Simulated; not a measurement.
# BP (F-43m): Sb_P, q = +1, part 2 of 2

One charge state (+1) of a substitutional impurity in BP (F-43m), run in a cell of 54 host atoms with 1 P taken out and 1 Sb put in.

Plane-wave PAW DFT, r2SCAN; relaxation and single points of a defect supercell at fixed charge in a uniform background.

So far: Set-up; Geometry, r2SCAN.

### Step 3. Single point

Level of this step: plane-wave PAW DFT, r2SCAN; single point of a charged defect supercell on the structure relaxed with r2SCAN; PAW set soft_1.

This run also reports how far each state near the gap is spread, and the spin density at the nuclei.

Input file qp1_M1.point/input.yaml:

```yaml
crystal:
  checkpoint: "../qp1_M1.relax.run"
  host: checkpoint
total_charge: 1
basis:
  ecutwfc: 500
  xc_grid: 2
hamiltonian:
  xc: r2scan
  pseudopotentials: { kind: paw, paw: { folder: soft_1 } }
kpoints:
  mp_grid: { grid: [2, 2, 2], shift: [0.5, 0.5, 0.5] }
magnetization:
  spin_polarized: true
  initial_magnetization: 1
  spin_locking: { lock_magnetization: hard }
scf:
  occupations: { method: fixed }
  max_iter: 80
output:
  forces: true
  eigenvalues: true
  charged_corrections:
    epsilon: 9.31
    static_epsilon: 9.42
    defect_position: [0.25, 0.583333, 0.583333]
  eigenstates: { localisation: true }
  populations: true
  efg: {}
checkpoint:
  read: "../qp1_M1.relax.run"
  write: "../qp1_M1.point.run"
  compress: false
  write_wavefunctions: false
  write_every: 100000
```

Command:

```console
$ dft run input.yaml --threads 4 --pin off --max-ram 7536MiB --backend cpu --events-out ev --progress --plain --runs-dir out
```

Numbers of over 12 decimals in the logs are rounded to 6 here.

The program printed:

```text
[...]
crystal.checkpoint: the structure is that of <dir>, a `relax` run, at its step 6: its result, under r2scan at a charge of 1 e; 54 atoms read, 0 with a starting moment; crystal.structure_sha256 for this input is
Sb: output.efg is read without spin–orbit coupling, which moves field gradients at and beside such atoms by some per cent and up to a factor of two; PAW files take it under magnetization.noncollinear and magnetization.spin_orbit
[...]
Crystal: 54 atoms, lattice volume = 630.129 Å³
Basis set: ecut = 500 eV, 16049 PW (Γ), exchange–correlation on 144×144×144 points (8 copies of the dense FFT grid, shifted against one another)
Bands: 167, of which v1, the nominal top of the filled ones, is band 113 counted from 1 (112 counted from 0)
Symmetry: 1 space group operations
[...]
k-points: 4 of 8 (time reversal used)
[...]
Stability of the state it starts from, as read at its close in the collinear treatment: not read, because the mixer in use, unlike msr1, does not test its closes by its own steps (another_mixer); its run was given moments
Starting moments: Σ|m| = 1 μB on 54 of 54 sites; this step starts from the density that it was given
[...]
SCF iter   1: F=—  HF=-30497.009080 eV  |F-HF|=—  |Δ(HF+E_count)|=         —  Δρ=5.22e-7 (↑5.22e-7 ↓5.19e-7)  dr2=5.91e-9  dr2_τ=2.13e-11  dr2_m=3.10e-12  M=1.000 μB ∫|m|=1.084 μB  β_m=1.20  ethr=8.36e-12  ⟨swp⟩=3.0  Hψ=3162  notcnv=0
[...]
SCF iter   2: F=-30497.009080 eV  HF=-30497.009080 eV  |F-HF|=8.95e-10  |Δ(HF+E_count)|=  6.26e-10  Δρ=3.87e-7 (↑3.87e-7 ↓3.86e-7)  dr2=3.31e-9  dr2_τ=1.28e-11  dr2_m=8.15e-13  M=1.000 μB ∫|m|=1.084 μB  ethr=2.63e-12  ⟨swp⟩=2.0  Hψ=2259  notcnv=0
SCF 1 converged in 2 iterations: F = -30497.009080 eV  dr2 = 3.31e-9
[...]
this state was not tested for a lower state beside it, because the mixer in use, unlike msr1, does not test its closes by its own steps (another_mixer; see scf.mixing.algorithm and scf.lower_state_search)
SCF converged after 2 iterations
Magnetization: 1.0000 μB (113.0000 up, 112.0000 down)
Absolute magnetization: 1.0863 μB (∫|ρ↑−ρ↓|, with the PAW one-centre terms)
[...]
Per-site moments (μB) at R_I (Å): [(0.011643, 0.807516), (0.00611553, 0.809404), (0.00795884, 0.807336), [... 51 left out ...]
Free energy (F): -30497.009080 eV
[...]
Internal energy: -30497.009080 eV  (E = F + TS)
E sigma→0 (E₀):  -30497.009080 eV
Fermi energy:    9.454152 (↑ 9.403054, ↓ 9.454152) eV
[...]
--- Forces (eV/Å), atoms counted from 1 ---
  atom   1  B     -0.00030510     0.00045910     0.00056575
  atom   2  P     -0.00131781     0.00142883    -0.00069511
  [... 1 atom left out ...]
  atom   4  P     -0.00141603     0.00279073    -0.00182191
  [... 1 atom left out ...]
  atom   6  P      0.00153865     0.00052577     0.00029327
  [... 1 atom left out ...]
  atom   8  P     -0.00279858    -0.00116453     0.00064470
  [... 1 atom left out ...]
  atom  10  Sb     0.00019250     0.01204781    -0.00104531
  [... 6 atoms left out ...]
  atom  17  B     -0.00028117    -0.00147028     0.00063683
  [... 4 atoms left out ...]
  atom  22  P      0.00196107     0.00080197    -0.00029229
  [... 3 atoms left out ...]
  atom  26  P      0.00127192     0.00168064    -0.00079790
  [... 2 atoms left out ...]
  atom  29  B     -0.00221099    -0.00068645    -0.00003276
  [... 3 atoms left out ...]
  atom  33  B      0.00008124    -0.00219915     0.00042135
  [... 1 atom left out ...]
  atom  35  B      0.00078281    -0.00072781     0.00039103
  [... 19 atoms left out ...]
  max |Σ_I F_I| component: 7.46e-3 eV/Å
--- PAW observables at the nuclei: V_zz in 10²¹ V/m², potentials from the cell's mean, atoms counted from 1 ---
  [... 6 lines on atoms farther from the defect left out ...]
  atom   4  P  V_zz =    -0.523366   η = 0.5439   by run symmetry: allowed
            electrostatic potential = -1495.493824 V   contact ρ = 16083.978473 e/Å³   contact ρ_s (e/Å³): all electrons -0.015855, valence -0.015543
  [... 2 lines on atoms farther from the defect left out ...]
  atom   6  P  V_zz =    +0.345671   η = 0.9485   by run symmetry: allowed
[...]
atom   8  P  V_zz =    +0.707516   η = 0.8203   by run symmetry: allowed
[...]
atom  10  Sb V_zz =    -6.338958   η = 0.8345   by run symmetry: allowed
[...]
atom  17  B  V_zz =    +0.225642   η = 0.6575   by run symmetry: allowed
[...]
atom  22  P  V_zz =    +0.375457   η = 0.8657   by run symmetry: allowed
[...]
atom  26  P  V_zz =    +0.400785   η = 0.8672   by run symmetry: allowed
[...]
atom  29  B  V_zz =    +0.334156   η = 0.2687   by run symmetry: allowed
[...]
atom  33  B  V_zz =    +0.210780   η = 0.7374   by run symmetry: allowed
[...]
atom  35  B  V_zz =    -0.045297   η = 0.9636   by run symmetry: allowed
[...]
--- Charged-cell corrections in eV (Makov–Payne, q = +1.000 e, ε = 9.310 of the electrons, 9.420 with the ions) ---
[...]
E_corr1          = +0.260537  (monopole, q²α_M/2εL)
  F Makov-Payne    = n/a  (the rows are of the electrons' constant alone; dft place-levels tells what screens the charge)
[...]
--- Band table (eV; the first three rows and the last of 8) ---
[...]
[... further k-points left out ...]
--- Löwdin populations: 54 sites ---
  site symbol       q [e]    m [muB]
     0      B      3.6203     0.0196
     1      P      4.2831     0.0098
  [... 1 atom left out ...]
     3      P      4.2647     0.0095
  [... 1 atom left out ...]
     5      P      4.2652     0.0159
  [... 1 atom left out ...]
     7      P      4.2639     0.0091
  [... 1 atom left out ...]
     9     Sb     13.8752     0.0576
  [... 6 atoms left out ...]
    16      B      3.7310     0.0480
  [... 4 atoms left out ...]
    21      P      4.2652     0.0163
  [... 3 atoms left out ...]
    25      P      4.2644     0.0135
  [... 2 atoms left out ...]
    28      B      3.7249     0.0605
  [... 3 atoms left out ...]
    32      B      3.7316     0.0467
  [... 1 atom left out ...]
    34      B      3.7435     0.0190
  [... 19 atoms left out ...]
  spilling = 0.007806 (of n_electrons = 225.000000)
```

Wall time 64 s (4 threads of Arm Neoverse V1, shared host); peak memory 3 GiB; 4.1 min of CPU time.

States next to the filling edge at the first k-point, on the run's own zero (eigenstates.tsv). The participation number counts the atoms that a state is spread over, of 54; bands count from 0.

```csv
spin,band,energy (eV),occupation,participation,largest share on,share
down,106,8.140,1.00,42.2,B11,0.04
down,107,8.164,1.00,41.9,B15,0.05
down,108,8.558,1.00,34.9,B33,0.07
down,109,8.596,1.00,36.1,B29,0.08
down,110,8.611,1.00,38.3,B35,0.07
down,111,9.454,1.00,42.8,B33,0.05
down,112,9.510,0.00,41.7,B29,0.06
down,113,11.359,0.00,53.6,P38,0.02
down,114,11.369,0.00,53.1,P36,0.03
down,115,11.369,0.00,53.1,P36,0.03
down,116,11.697,0.00,51.1,P34,0.03
up,107,8.100,1.00,41.5,B15,0.05
up,108,8.491,1.00,35.3,B33,0.07
up,109,8.499,1.00,35.8,B29,0.08
up,110,8.595,1.00,39.0,B35,0.07
up,111,9.386,1.00,45.1,B33,0.05
up,112,9.403,1.00,45.3,B29,0.05
up,113,11.337,0.00,53.4,P22,0.02
up,114,11.348,0.00,53.3,P36,0.02
up,115,11.353,0.00,53.1,P36,0.03
up,116,11.677,0.00,51.3,P30,0.03
up,117,11.682,0.00,51.2,P34,0.03
```

Löwdin populations of the atoms near the centre, and their excess over far atoms of the same element, which can also hold differences between inequivalent host sites (the log counts sites from 0):

```csv
atom,distance from the centre (Å),electrons,excess
Sb10,0.02,13.875,-
B33,2.15,3.732,0.108
B29,2.15,3.725,0.102
B35,2.15,3.743,0.120
B17,2.16,3.731,0.108
P4,3.22,4.265,-0.017
P22,3.22,4.265,-0.017
P8,3.23,4.264,-0.018
```

The atoms' spheres hold 0.58 of the 1 μB, none over 0.04 μB.

Isotropic hyperfine couplings from the contact spin densities (Fermi contact term with core polarisation, no dipolar part), the largest:

```csv
atom,isotope,distance from the centre (Å),contact spin density (e/Å³),A (MHz)
Sb10,121Sb,0.02,-0.248,-39.5
P36,31P,5.55,-0.0366,-9.8
B29,11B,2.15,0.0273,5.8
P34,31P,5.54,-0.0214,-5.8
P18,31P,5.54,-0.0211,-5.6
P30,31P,5.55,-0.0177,-4.8
P4,31P,3.22,-0.0159,-4.3
P46,31P,3.23,-0.0146,-3.9
B17,11B,2.16,0.0184,3.9
P8,31P,3.23,-0.0145,-3.9
```

From the caveats of place-levels on the r2SCAN run of this state at a 2×2×2 shifted mesh, each cut to its opening words:

- charge +1 (1 μB): it parts from the run at its places by a charge that spreads by about 2.6 Å along one vector (1.4 Å or more is wide), by its potential at epsilon 9.31, taken [...]
- charge +1 (1 μB): a band-filling correction moves a carrier to the host's band edge, which changes its energy by -0.461 eV
- charge +1 (1 μB): its alignment with the host at atomic sites is doubtful: the mean over the far sites moves by +0.1221 eV from their farther parts to their nearer, more than [...]
- charge +1 (1 μB): filled levels lie above empty ones at the fixed electron count
- charge +1 (1 μB): flagged: stability check not made

### Step 4. Outcome

```yaml
charge: +1
total_moment: 1.00 μB, locked in the input
energy_gained_in_the_first_finished_relaxation_of_this_state_as_set_up: 3.48 eV, from the randomly displaced start
largest_displacement_from_the_ideal_sites: 0.19 Å
neighbours_of_sb10: B 2.14, B 2.15, B 2.15, B 2.16, P 3.23, P 3.23, P 3.23, P 3.23, P 3.23, P 3.24, P 3.24, P 3.24, P 3.24, P 3.24 Å
move_of_sb10_off_its_site: 0.00 Å
states_at_the_filling_edge: highest filled above lowest empty
```

What this shows: At charge +1 the cell relaxes by 3.48 eV from its start (a figure that depends in part on that start) in its first finished relaxation; after the last one (r2SCAN) atoms stand up to 0.19 Å from the ideal sites. place-levels (r2SCAN) holds charge +1 at 1 μB, and puts (+1/0) at -0.04 eV (with band filling) above the valence top, with a gap of 1.41 eV. The energy fell by 3.477 eV from the randomly displaced start; against the sites as typed, B29 ends farthest off, by 0.19 Å, once the mean shift is taken out. Against a neutral run at the same places, place-levels reads the difference in charge as wide (2.59 Å where it is widest against the cell, wide from 1.36 Å); the carrier so read can be that of either run. Under r2SCAN at a 2×2×2 shifted mesh, the highest filled level lies above the lowest empty one, over k-points or spin channels, which fixed occupations don't describe. Under r2SCAN at a 2×2×2 shifted mesh, the place-levels run that reads this state adds a band-filling term of -0.46 eV, which it does where it finds carriers beyond a band edge of the host. Under r2SCAN the spin or a carrier reads as spread out; as far as it is, those hyperfine couplings shrink as the cell grows and aren't those of a centre alone. Limits: r2SCAN makes the gap too small and tends to spread out bound carriers; spin–orbit coupling, which can matter with heavy atoms, is left out.

[Logs are printed without paths, hosts, clocks, repeated set-up lines and the standing remarks that a program may print on its own settings, such as how far it seeks lower states.]

[Hosts, paths, dates, database ids (printed as entryN), source tags and the programs' standing remarks are cut or masked in the printed files.]

[A defect's name tells the site on which it was built; relaxed atoms can leave that site.]

[For some hosts the program warned that the k-mesh of the response run may be too coarse for force constants and the static dielectric constant; such warnings are not shown here.]
